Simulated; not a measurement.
# Charge state −1 of V_C in SiC (F-43m)

Aim: the structure, spin and electronic states of V_C in SiC (F-43m) with charge −1. The model is a cell of 64 host atoms with 1 C taken out.

Program: an electronic-structure code. Level of theory: plane-wave PAW DFT, r2SCAN; relaxation and single points of a defect supercell at fixed charge in a uniform background. Results are calculated unless marked as measured.

**1. Set-up**

The cell holds 63 atoms: 32 Si and 31 C. Its edges and angles: a = 8.713 Å, b = 8.713 Å, c = 8.713 Å, α = 90.0°, β = 90.0°, γ = 90.0°. It derives from SiC (space group F-43m). Nearest the centre at fractional (0.375, 0.375, 0.375): Si11 at 1.89 Å, Si18 at 1.89 Å, Si56 at 1.89 Å, Si33 at 1.89 Å, C30 at 3.08 Å, C22 at 3.08 Å, C14 at 3.08 Å, C13 at 3.08 Å. The cell carries charge −1.

The host's dielectric constants go in as inputs: 7.06 for the electrons alone, 10.43 with the ions, computed on the host (DFPT, PBEsol, on the r2SCAN cell), and a cell off the functional's own equilibrium shifts the ionic part.

The cell's shortest repeat is 8.7 Å.

Spin is on, and the cell's moment is fixed at 1 μB.

**2. Relaxing the atoms, r2SCAN**

Random displacements of about 0.05 Å break the site symmetry at the start, so that the relaxation can reach a distorted minimum if there is one. Forces are taken at one point at (¼, ¼, ¼). The cell holds 1 electron more than the neutral one, with a uniform background that keeps it neutral on the whole. The electron count is odd, so at least one spin is unpaired; this run locks the moment at 1 μB.

Input file qm1_M1.relax/input.yaml:

```yaml
crystal:
  lattice:
    - [8.71318497, 0.0, 0.0]
    - [0.0, 0.0, -8.71318497]
    - [0.0, 8.71318497, 0.0]
  atoms:
    - { symbol: Si, position: [0.0, 0.0, 0.0] }
    - { symbol: Si, position: [0.0, 0.25, 0.25] }
    - { symbol: Si, position: [0.25, 0.0, 0.25] }
    - { symbol: Si, position: [0.25, 0.25, 0.0] }
    - { symbol: C, position: [0.125, 0.125, 0.375] }
    - { symbol: C, position: [0.125, 0.375, 0.125] }
    - { symbol: C, position: [0.375, 0.125, 0.125] }
    - { symbol: Si, position: [0.0, 0.0, 0.5] }
    - { symbol: Si, position: [0.0, 0.25, 0.75] }
    - { symbol: Si, position: [0.25, 0.0, 0.75] }
    - { symbol: Si, position: [0.25, 0.25, 0.5] }
    - { symbol: C, position: [0.125, 0.125, 0.875] }
    - { symbol: C, position: [0.125, 0.375, 0.625] }
    - { symbol: C, position: [0.375, 0.125, 0.625] }
    - { symbol: C, position: [0.375, 0.375, 0.875] }
    - { symbol: Si, position: [0.0, 0.5, 0.0] }
    - { symbol: Si, position: [0.0, 0.75, 0.25] }
    - { symbol: Si, position: [0.25, 0.5, 0.25] }
    - { symbol: Si, position: [0.25, 0.75, 0.0] }
    - { symbol: C, position: [0.125, 0.625, 0.375] }
    - { symbol: C, position: [0.125, 0.875, 0.125] }
    - { symbol: C, position: [0.375, 0.625, 0.125] }
    - { symbol: C, position: [0.375, 0.875, 0.375] }
    - { symbol: Si, position: [0.0, 0.5, 0.5] }
    - { symbol: Si, position: [0.0, 0.75, 0.75] }
    - { symbol: Si, position: [0.25, 0.5, 0.75] }
    - { symbol: Si, position: [0.25, 0.75, 0.5] }
    - { symbol: C, position: [0.125, 0.625, 0.875] }
    - { symbol: C, position: [0.125, 0.875, 0.625] }
    - { symbol: C, position: [0.375, 0.625, 0.625] }
    - { symbol: C, position: [0.375, 0.875, 0.875] }
    - { symbol: Si, position: [0.5, 0.0, 0.0] }
    - { symbol: Si, position: [0.5, 0.25, 0.25] }
    - { symbol: Si, position: [0.75, 0.0, 0.25] }
    - { symbol: Si, position: [0.75, 0.25, 0.0] }
    - { symbol: C, position: [0.625, 0.125, 0.375] }
    - { symbol: C, position: [0.625, 0.375, 0.125] }
    - { symbol: C, position: [0.875, 0.125, 0.125] }
    - { symbol: C, position: [0.875, 0.375, 0.375] }
    - { symbol: Si, position: [0.5, 0.0, 0.5] }
    - { symbol: Si, position: [0.5, 0.25, 0.75] }
    - { symbol: Si, position: [0.75, 0.0, 0.75] }
    - { symbol: Si, position: [0.75, 0.25, 0.5] }
    - { symbol: C, position: [0.625, 0.125, 0.875] }
    - { symbol: C, position: [0.625, 0.375, 0.625] }
    - { symbol: C, position: [0.875, 0.125, 0.625] }
    - { symbol: C, position: [0.875, 0.375, 0.875] }
    - { symbol: Si, position: [0.5, 0.5, 0.0] }
    - { symbol: Si, position: [0.5, 0.75, 0.25] }
    - { symbol: Si, position: [0.75, 0.5, 0.25] }
    - { symbol: Si, position: [0.75, 0.75, 0.0] }
    - { symbol: C, position: [0.625, 0.625, 0.375] }
    - { symbol: C, position: [0.625, 0.875, 0.125] }
    - { symbol: C, position: [0.875, 0.625, 0.125] }
    - { symbol: C, position: [0.875, 0.875, 0.375] }
    - { symbol: Si, position: [0.5, 0.5, 0.5] }
    - { symbol: Si, position: [0.5, 0.75, 0.75] }
    - { symbol: Si, position: [0.75, 0.5, 0.75] }
    - { symbol: Si, position: [0.75, 0.75, 0.5] }
    - { symbol: C, position: [0.625, 0.625, 0.875] }
    - { symbol: C, position: [0.625, 0.875, 0.625] }
    - { symbol: C, position: [0.875, 0.625, 0.625] }
    - { symbol: C, position: [0.875, 0.875, 0.875] }
  host:
    repeats: [2, 2, 2]
    atoms:
      - { symbol: Si, position: [0.0, 0.0, 0.0] }
      - { symbol: Si, position: [0.0, 0.5, 0.5] }
      # ... 6 more atoms of the perfect host
total_charge: -1
basis:
  ecutwfc: 500
  xc_grid: 2
hamiltonian:
  xc: r2scan
  pseudopotentials: { kind: paw, paw: { folder: soft_1 } }
kpoints:
  mp_grid: { grid: [1, 1, 1], shift: [0.25, 0.25, 0.25] }
magnetization:
  spin_polarized: true
  initial_magnetization: 1
  spin_locking: { lock_magnetization: hard }
scf:
  occupations: { method: fixed }
  max_iter: 80
output:
  forces: true
  charged_corrections:
    epsilon: 7.06
    static_epsilon: 10.43
    defect_position: [0.375, 0.375, 0.375]
relax:
  f_tol: 0.02
  max_steps: 80
  random_displacement: { amplitude: 0.05, seed: 3979 }
checkpoint:
  write: "../qm1_M1.relax.run"
  compress: false
  write_wavefunctions: true
  write_every: 100000
```

Run with:

```bash
> dft run input.yaml --threads 8 --pin off --max-ram 15073MiB --backend cpu --events-out ev --progress --plain --runs-dir out
```

Numbers of over 12 decimals in the logs are rounded to 6 here.

The program printed:

```text
[... repeated set-up lines and file paths are left out, and long positions are rounded to six places ...]
Warning: This run holds its total moment fixed (magnetization.spin_locking.lock_magnetization: hard) and mixes its density by anderson or broyden (scf.mixing.algorithm, typed or taken by auto). [...]
Engine: dft, aarch64-unknown-linux-gnu
Pseudopotentials: kind: paw
Pseudopotential: Si, paw, valence charge 4, recommended cutoff 500 eV (meta_gga), soft_1/Si.paw
Pseudopotential: C, paw, valence charge 4, recommended cutoff 500 eV (meta_gga), soft_1/C.paw
Functional definition: r2SCAN
  parameter k0 = 0.174
  parameter k1 = 0.065
  parameter a1 = 4.9479
  exchange = r2scan_x(k0 = k0, k1 = k1, a1 = a1)
  correlation = r2scan_c
Crystal: 63 atoms, lattice volume = 661.501 Å³
Basis set: ecut = 500 eV, 16831 PW (Γ), exchange–correlation on 128×128×128 points (8 copies of the dense FFT grid, shifted against one another)
Bands: 190, of which v1, the nominal top of the filled ones, is band 127 counted from 1 (126 counted from 0)
Symmetry: 1 space group operations
k-points: 1
Non-local potential: Si, projectors of the file, l = 0: 2, l = 1: 2, l = 2: 1
Non-local potential: C, projectors of the file, l = 0: 2, l = 1: 2, l = 2: 1
PAW form: soft (Blöchl's): semilocal exchange-correlation on the pseudo side does not see the compensation charge
PAW frozen core: Si, regenerated for the run's functional (the file was generated under x = pbe(κ = 0.804, μ = 0.219515), c = pbe(β = 0.066725))
PAW frozen core: C, regenerated for the run's functional (the file was generated under x = pbe(κ = 0.804, μ = 0.219515), c = pbe(β = 0.066725))
PAW one-centre angular grid: Si, 302 points (default); XC on 160 Gauss nodes
PAW one-centre angular grid: C, 302 points (default); XC on 219 of its mesh's 2255 points in the sphere
Initial density: superposition of atomic densities (chi_scale 0.1, normalization cell)
Starting moments: Σ|m| = 1 μB on 63 of 63 sites
Initial wavefunctions: pseudopotential atomic-orbital guess
Functional: x = r2scan, c = r2scan; τ floored in thin density (d = 2e-4 eV/Å³)
SCF iter   1: F=—  HF=-28293.496332 eV  |F-HF|=—  |Δ(HF+E_count)|=         —  Δρ=7.07e-2 (↑6.98e-2 ↓7.07e-2)  dr2=1.65e2  dr2_τ=4.33e0  dr2_m=9.81e-3  M=1.000 μB ∫|m|=1.001 μB  β_m=1.20  ethr=3.10e-3  ⟨swp⟩=5.0  Hψ=1322  notcnv=0  defer=118
preconditioner: auto → Resta (q_TF=auto, 2.324 Å⁻¹)  ε∞=3.9  [insulator: Δε(μ)=0.084 eV  Ē_g=13.545 eV  n_scr=146 (ndim 8)  ℏωp=23.0 eV  f_vac=0.000  ε∞_Penn≈3.9]
spin=Collinear: Resta preconditioning applied to the charge; magnetization (m = ρ↑ − ρ↓) channel mixes plain (no charge-response kernel on spin).
SCF iter   2: F=—  HF=-28261.525460 eV  |F-HF|=—  |Δ(HF+E_count)|=    3.20e1  Δρ=4.09e-2 (↑4.09e-2 ↓4.08e-2)  dr2=5.31e1  dr2_τ=2.18e-1  dr2_m=5.23e-3  M=1.000 μB ∫|m|=1.142 μB  β_m=1.20  ethr=3.10e-3  ⟨swp⟩=3.0  Hψ=662  notcnv=0  defer=121  κ⁻¹=1.0e0(r=1)
SCF iter   3: F=—  HF=-28251.569443 eV  |F-HF|=—  |Δ(HF+E_count)|=    9.96e0  Δρ=1.59e-2 (↑1.59e-2 ↓1.57e-2)  dr2=4.90e0  dr2_τ=1.99e-2  dr2_m=2.98e-3  M=1.000 μB ∫|m|=1.383 μB  β_m=1.20  ethr=3.10e-3  ⟨swp⟩=3.0  Hψ=662  notcnv=0  defer=121  κ⁻¹=6.0e-2(r=2)
SCF iter   4: F=—  HF=-28251.988321 eV  |F-HF|=—  |Δ(HF+E_count)|=   4.19e-1  Δρ=1.04e-2 (↑1.04e-2 ↓1.04e-2)  dr2=1.73e0  dr2_τ=8.57e-3  dr2_m=5.04e-3  M=1.000 μB ∫|m|=1.701 μB  β_m=1.20  ethr=1.94e-3  ⟨swp⟩=3.0  Hψ=591  notcnv=0  defer=123  κ⁻¹=5.6e-3(r=3)
SCF iter   5: F=—  HF=-28252.358014 eV  |F-HF|=—  |Δ(HF+E_count)|=   3.70e-1  Δρ=2.79e-3 (↑2.66e-3 ↓2.79e-3)  dr2=1.99e-1  dr2_τ=7.06e-4  dr2_m=1.77e-3  M=1.000 μB ∫|m|=2.321 μB  β_m=1.20  ethr=6.84e-4  ⟨swp⟩=3.0  Hψ=466  notcnv=0  defer=123  κ⁻¹=3.5e-4(r=4)
SCF iter   6: F=—  HF=-28252.374366 eV  |F-HF|=—  |Δ(HF+E_count)|=   1.64e-2  Δρ=1.05e-3 (↑1.03e-3 ↓1.05e-3)  dr2=3.26e-2  dr2_τ=1.92e-4  dr2_m=3.36e-4  M=1.000 μB ∫|m|=2.270 μB  β_m=1.20  ethr=7.88e-5  ⟨swp⟩=3.0  Hψ=461  notcnv=0  defer=123  κ⁻¹=2.6e-4(r=5)
SCF iter   7: F=—  HF=-28252.379764 eV  |F-HF|=—  |Δ(HF+E_count)|=   5.40e-3  Δρ=5.73e-4 (↑5.51e-4 ↓5.73e-4)  dr2=8.93e-3  dr2_τ=3.03e-5  dr2_m=1.24e-4  M=1.000 μB ∫|m|=2.240 μB  β_m=1.20  ethr=1.29e-5  ⟨swp⟩=3.0  Hψ=461  notcnv=0  defer=123  κ⁻¹=4.6e-5(r=6)
SCF iter   8: F=—  HF=-28252.382466 eV  |F-HF|=—  |Δ(HF+E_count)|=   2.70e-3  Δρ=2.68e-4 (↑2.51e-4 ↓2.68e-4)  dr2=1.52e-3  dr2_τ=7.83e-6  dr2_m=2.01e-5  M=1.000 μB ∫|m|=2.233 μB  β_m=1.20  ethr=3.53e-6  ⟨swp⟩=3.0  Hψ=607  notcnv=0  defer=123  κ⁻¹=6.3e-6(r=7)
SCF iter   9: F=—  HF=-28252.382887 eV  |F-HF|=—  |Δ(HF+E_count)|=   4.21e-4  Δρ=1.80e-4 (↑1.66e-4 ↓1.80e-4)  dr2=6.40e-4  dr2_τ=2.70e-6  dr2_m=8.51e-6  M=1.000 μB ∫|m|=2.234 μB  β_m=1.20  ethr=5.99e-7  ⟨swp⟩=2.5  Hψ=524  notcnv=0  defer=123  κ⁻¹=2.5e-6(r=8)
SCF iter  10: F=—  HF=-28252.383123 eV  |F-HF|=—  |Δ(HF+E_count)|=   2.36e-4  Δρ=5.75e-5 (↑5.32e-5 ↓5.75e-5)  dr2=8.10e-5  dr2_τ=1.66e-7  dr2_m=2.37e-6  M=1.000 μB ∫|m|=2.230 μB  β_m=1.20  ethr=2.53e-7  ⟨swp⟩=3.0  Hψ=526  notcnv=0  defer=123  κ⁻¹=5.6e-7(r=8)
SCF iter  11: F=—  HF=-28252.383160 eV  |F-HF|=—  |Δ(HF+E_count)|=   3.68e-5  Δρ=3.47e-5 (↑3.14e-5 ↓3.47e-5)  dr2=3.01e-5  dr2_τ=5.83e-8  dr2_m=4.42e-7  M=1.000 μB ∫|m|=2.231 μB  β_m=1.20  ethr=3.20e-8  ⟨swp⟩=3.0  Hψ=511  notcnv=0  defer=123  κ⁻¹=4.0e-6(r=8)
SCF iter  12: F=—  HF=-28252.383172 eV  |F-HF|=—  |Δ(HF+E_count)|=   1.20e-5  Δρ=1.60e-5 (↑1.60e-5 ↓1.60e-5)  dr2=6.83e-6  dr2_τ=1.93e-8  dr2_m=1.56e-7  M=1.000 μB ∫|m|=2.233 μB  β_m=1.20  ethr=3.95e-9  ⟨swp⟩=3.0  Hψ=1291  notcnv=0  κ⁻¹=1.6e-6(r=8)
SCF iter  13: F=—  HF=-28252.383175 eV  |F-HF|=—  |Δ(HF+E_count)|=   2.93e-6  Δρ=1.02e-5 (↑1.02e-5 ↓9.05e-6)  dr2=1.96e-6  dr2_τ=8.23e-9  dr2_m=7.58e-8  M=1.000 μB ∫|m|=2.233 μB  β_m=1.20  ethr=2.70e-9  ⟨swp⟩=4.5  Hψ=1083  notcnv=0  κ⁻¹=9.3e-6(r=8)
SCF iter  14: F=-28252.383177 eV  HF=-28252.383177 eV  |F-HF|=1.64e-7  |Δ(HF+E_count)|=   1.54e-6  Δρ=5.48e-6 (↑5.48e-6 ↓5.08e-6)  dr2=5.50e-7  dr2_τ=2.21e-9  dr2_m=3.52e-8  M=1.000 μB ∫|m|=2.233 μB  ethr=7.76e-10  ⟨swp⟩=4.0  Hψ=1030  notcnv=0
SCF 1 converged in 14 iterations: F = -28252.383177 eV  dr2 = 5.50e-7
  greatest PAW one-centre occupation: 0.671 electrons in one spin orbital (limit 2), on the C atom at site 30 (counted from 0), in its partial waves of l = 0
relax step   1: F+E_penalty+E_count = -28252.38317690 eV  Δ(F+E_penalty+E_count) = +0.000e0 eV  max|allowed force component| = 2.152e0 eV/Å  Δτ_max = 0.0000 Å  (14 SCF iters, dr2 threshold 1.00e-5 eV, accepted)
[... the SCF cycles and remarks between the steps are left out from here to the last step ...]
[...]
relax step  15: F+E_penalty+E_count = -28254.62842472 eV  Δ(F+E_penalty+E_count) = -4.109e-3 eV  max|allowed force component| = 9.059e-2 eV/Å  Δτ_max = 0.0763 Å  (9 SCF iters, dr2 threshold 4.56e-6 eV, accepted)
relax step  16: F+E_penalty+E_count = -28254.63006238 eV  Δ(F+E_penalty+E_count) = -1.638e-3 eV  max|allowed force component| = 7.342e-2 eV/Å  Δτ_max = 0.0182 Å  (7 SCF iters, dr2 threshold 3.96e-6 eV, accepted)
relax step  17: F+E_penalty+E_count = -28254.63076259 eV  Δ(F+E_penalty+E_count) = -7.002e-4 eV  max|allowed force component| = 1.925e-2 eV/Å  Δτ_max = 0.0067 Å  (6 SCF iters, dr2 threshold 3.54e-6 eV, accepted)
iter 1 solved again at ethr=2.11e-10 eV; its pass at ethr=3.10e-3 eV (dr2=5.33e-7 eV) is discarded
SCF iter   1: F=—  HF=-28254.630763 eV  |F-HF|=—  |Δ(HF+E_count)|=         —  Δρ=4.46e-6 (↑4.46e-6 ↓4.34e-6)  dr2=5.33e-7  dr2_τ=1.39e-9  dr2_m=7.38e-9  M=1.000 μB ∫|m|=1.229 μB  β_m=1.20  ethr=2.11e-10  ⟨swp⟩=1.0  Hψ=884  notcnv=0  defer=123
SCF iter   2: F=—  HF=-28254.630763 eV  |F-HF|=—  |Δ(HF+E_count)|=   7.09e-8  Δρ=3.32e-6 (↑3.32e-6 ↓3.22e-6)  dr2=3.03e-7  dr2_τ=7.21e-10  dr2_m=9.04e-10  M=1.000 μB ∫|m|=1.229 μB  β_m=1.20  ethr=2.11e-10  ⟨swp⟩=2.0  Hψ=453  notcnv=0  defer=123  κ⁻¹=1.0e0(r=1)
SCF iter   3: F=—  HF=-28254.630763 eV  |F-HF|=—  |Δ(HF+E_count)|=   8.42e-8  Δρ=1.08e-6 (↑1.03e-6 ↓1.08e-6)  dr2=2.76e-8  dr2_τ=1.09e-10  dr2_m=1.29e-9  M=1.000 μB ∫|m|=1.229 μB  β_m=1.20  ethr=3.95e-11  ⟨swp⟩=3.0  Hψ=1134  notcnv=0  κ⁻¹=3.8e-2(r=2)
SCF iter   4: F=-28254.630763 eV  HF=-28254.630763 eV  |F-HF|=5.35e-10  |Δ(HF+E_count)|=   1.39e-8  Δρ=5.71e-7 (↑5.71e-7 ↓5.54e-7)  dr2=1.07e-8  dr2_τ=2.61e-11  dr2_m=2.52e-10  M=1.000 μB ∫|m|=1.229 μB  ethr=1.09e-11  ⟨swp⟩=3.5  Hψ=833  notcnv=0
SCF 18 converged in 4 iterations: F = -28254.630763 eV  dr2 = 1.07e-8
relax step  18: F+E_penalty+E_count = -28254.63076274 eV  Δ(F+E_penalty+E_count) = -1.467e-7 eV  max|allowed force component| = 1.923e-2 eV/Å  Δτ_max = 0.0000 Å  (4 SCF iters, accepted)
NSCF: frozen V_eff on 1 k-points
the band table was solved once a step of the walk had ended and its energy, with any forces and stress, was formed, with the checks that follow a solve (2116 applications of the Hamiltonian). They found nothing against the state; [...]
iter 1 solved again at ethr=4.25e-12 eV; its pass at ethr=3.10e-3 eV (dr2=1.08e-8 eV) is discarded
SCF iter   1: F=—  HF=-28254.630763 eV  |F-HF|=—  |Δ(HF+E_count)|=         —  Δρ=5.72e-7 (↑5.72e-7 ↓5.54e-7)  dr2=1.07e-8  dr2_τ=2.62e-11  dr2_m=2.53e-10  M=1.000 μB ∫|m|=1.229 μB  β_m=1.20  ethr=4.25e-12  ⟨swp⟩=1.0  Hψ=1058  notcnv=0
SCF iter   2: F=-28254.630763 eV  HF=-28254.630763 eV  |F-HF|=7.57e-10  |Δ(HF+E_count)|=   2.97e-9  Δρ=4.39e-7 (↑4.39e-7 ↓4.16e-7)  dr2=6.21e-9  dr2_τ=1.39e-11  dr2_m=7.91e-11  M=1.000 μB ∫|m|=1.229 μB  ethr=4.24e-12  ⟨swp⟩=3.0  Hψ=832  notcnv=0
SCF 19 converged in 2 iterations: F = -28254.630763 eV  dr2 = 6.21e-9
NSCF: frozen V_eff on 1 k-points
the band table was solved once a step of the walk had ended and its energy, with any forces and stress, was formed, with the checks that follow a solve (1368 applications of the Hamiltonian). They found nothing against the state; [...]
SCF converged after 2 iterations
Stability not checked: this state was not tested for a lower state beside it, because the mixer in use, unlike msr1, does not test its closes by its own steps (another_mixer; see scf.mixing.algorithm and scf.lower_state_search)
Magnetization: 1.0000 μB (127.0000 up, 126.0000 down)
Absolute magnetization: 1.2342 μB (∫|ρ↑−ρ↓|, with the PAW one-centre terms)
Spin contamination: 0.0124 ħ² per cell (⟨S²⟩ above its minimum at these occupations)
Per-site moments (μB) at R_I (Å): [(0.000121378, 0.777528), (0.000278997, 0.775046), (8.330375184375552e-5, 0.774074), [... 60 left out ...]
Free energy (F): -28254.630763 eV
Harris-Foulkes:  -28254.630763 eV  (|F-HF|=7.57e-10)
Internal energy: -28254.630763 eV  (E = F + TS)
E sigma→0 (E₀):  -28254.630763 eV
Fermi energy:    10.905874 (↑ 10.905874, ↓ 10.732328) eV
--- Per-component energies (eV) ---
  E_band       = 792.575922
  E_kinetic    = 4196.620057
  E_local      = -3052.259271  (includes V_loc(G=0)·N_el)
  E_nonlocal   = 1387.961991
  E_hartree    = 1046.798498
  E_xc         = -3204.688208
  E_vxc        = -3713.931979  (∫ρ·V_xc dr)
  E_paw        = -19735.779472  (= ΣΔE_a)
  E_vpaw       = -292.139196  (= ΣTr[D̂ρ^β])
  E_aug_tail   = 0.000468  (compensation charges beyond the density's cutoff)
  E_vtau       = 172.726648  (kinetic-family band-sum trace: ∫τ·v_τ [+ j·A + Jᵃ·Aᵃ] dr)
  E_ewald      = -8890.070977
  E_core_change = -3.213850  (= ΣΔE_core)
  E_smearing   = -0.000000  (= −TS)
  E_closure    = 0.000000  (closes the sum)
  E_deformation_potential = -17.893307  (in the stress; not in F)
  Σ components = -28254.630763   (vs F -28254.630763, Δ=0.00e0)
--- Forces (eV/Å), atoms counted from 1 ---
  atom   1  Si     0.00126288     0.00366452    -0.00361666
  atom   2  Si    -0.00671654    -0.00368168    -0.00657075
  [... 2 atoms left out ...]
  atom   5  C      0.00251429    -0.00352779     0.00006824
  atom   6  C      0.00348787    -0.00214897    -0.00497807
  [... 4 atoms left out ...]
  atom  11  Si     0.01140879    -0.00545597    -0.01778442
  [... 1 atom left out ...]
  atom  13  C     -0.00273213     0.00000033     0.00306250
  atom  14  C      0.00763550     0.00405298    -0.01132104
  [... 3 atoms left out ...]
  atom  18  Si     0.00214864     0.00571887     0.01070116
  [... 3 atoms left out ...]
  atom  22  C     -0.00308369     0.01123759     0.00203580
  [... 7 atoms left out ...]
  atom  30  C     -0.00567661     0.00165645     0.00347426
  [... 2 atoms left out ...]
  atom  33  Si     0.01920606     0.01048167    -0.00893251
  [... 22 atoms left out ...]
  atom  56  Si    -0.00423059    -0.00129995     0.01635166
  [... 7 atoms left out ...]
  max |Σ_I F_I| component: 2.72e-3 eV/Å
--- Charged-cell corrections in eV (Makov–Payne, q = -1.000 e, ε = 10.430) ---
  F (periodic)     = -28254.630763  (uncorrected; the corrections below are reported, never added to it)
  E_corr1          = +0.224784  (monopole, q²α_M/2εL)
  F Makov-Payne    = -28254.405979  (F + E_corr1; no measured alignment; for a localised charge, not one spread in a band: unchecked)
  no potential alignment in this run, which stands beside a crystal: run the host's input off dft write-host-input, and read the two finished runs by dft place-levels (neither reads a slab, a wire or a sheet, whose cell leaves a vacuum)
--- Band table (eV) ---
  k-point 0 ↑: bands = ["-6.6076", "-5.8241", "-5.8016", "-5.7074", [... 182 left out ...] "17.8442", "17.8728", "17.9363", "17.9539"]
  k-point 0 ↓: bands = ["-6.5948", "-5.8055", "-5.7947", "-5.6927", [... 182 left out ...] "17.8729", "17.9045", "17.9657", "17.9738"]
--- Relaxed structure (18 steps of the walk, 16 accepted, 0 SCFs on fresh bases) ---
  F+E_penalty+E_count = -28254.63076274 eV   max|allowed force component| = 1.923e-2 eV/Å
  atoms:
    - { symbol: Si, position: [-0.000300, 0.001683, -0.000217] }
    - { symbol: Si, position: [0.001051, 0.250992, 0.250320] }
    [... 2 atoms left out ...]
    - { symbol: C, position: [0.122543, 0.121638, 0.372823] }
    - { symbol: C, position: [0.125970, 0.376694, 0.125920] }
    [... 4 atoms left out ...]
    - { symbol: Si, position: [0.269580, 0.241412, 0.479478] }
    [... 1 atom left out ...]
    - { symbol: C, position: [0.135062, 0.374224, 0.615053] }
    - { symbol: C, position: [0.377929, 0.122724, 0.626722] }
    [... 3 atoms left out ...]
    - { symbol: Si, position: [0.255910, 0.503967, 0.254048] }
    [... 3 atoms left out ...]
    - { symbol: C, position: [0.375817, 0.629353, 0.123282] }
    [... 7 atoms left out ...]
    - { symbol: C, position: [0.375598, 0.629614, 0.627500] }
    [... 2 atoms left out ...]
    - { symbol: Si, position: [0.477417, 0.243794, 0.270421] }
    [... 22 atoms left out ...]
    - { symbol: Si, position: [0.495546, 0.504274, 0.494953] }
    [... 7 atoms left out ...]
```

The job ended after 6.1 min (8 threads of Arm Neoverse N1, shared host; peak memory 2.1 GiB; 47 min of CPU time).

(Part 1 of 2 ends here.)

[Logs are printed without paths, hosts, clocks, repeated set-up lines and the standing remarks that a program may print on its own settings, such as how far it seeks lower states.]

[Hosts, paths, dates, database ids (printed as entryN), source tags and the programs' standing remarks are cut or masked in the printed files.]

[A defect's name tells the site on which it was built; relaxed atoms can leave that site.]

[For some hosts the program warned that the k-mesh of the response run may be too coarse for force constants and the static dielectric constant; such warnings are not shown here.]
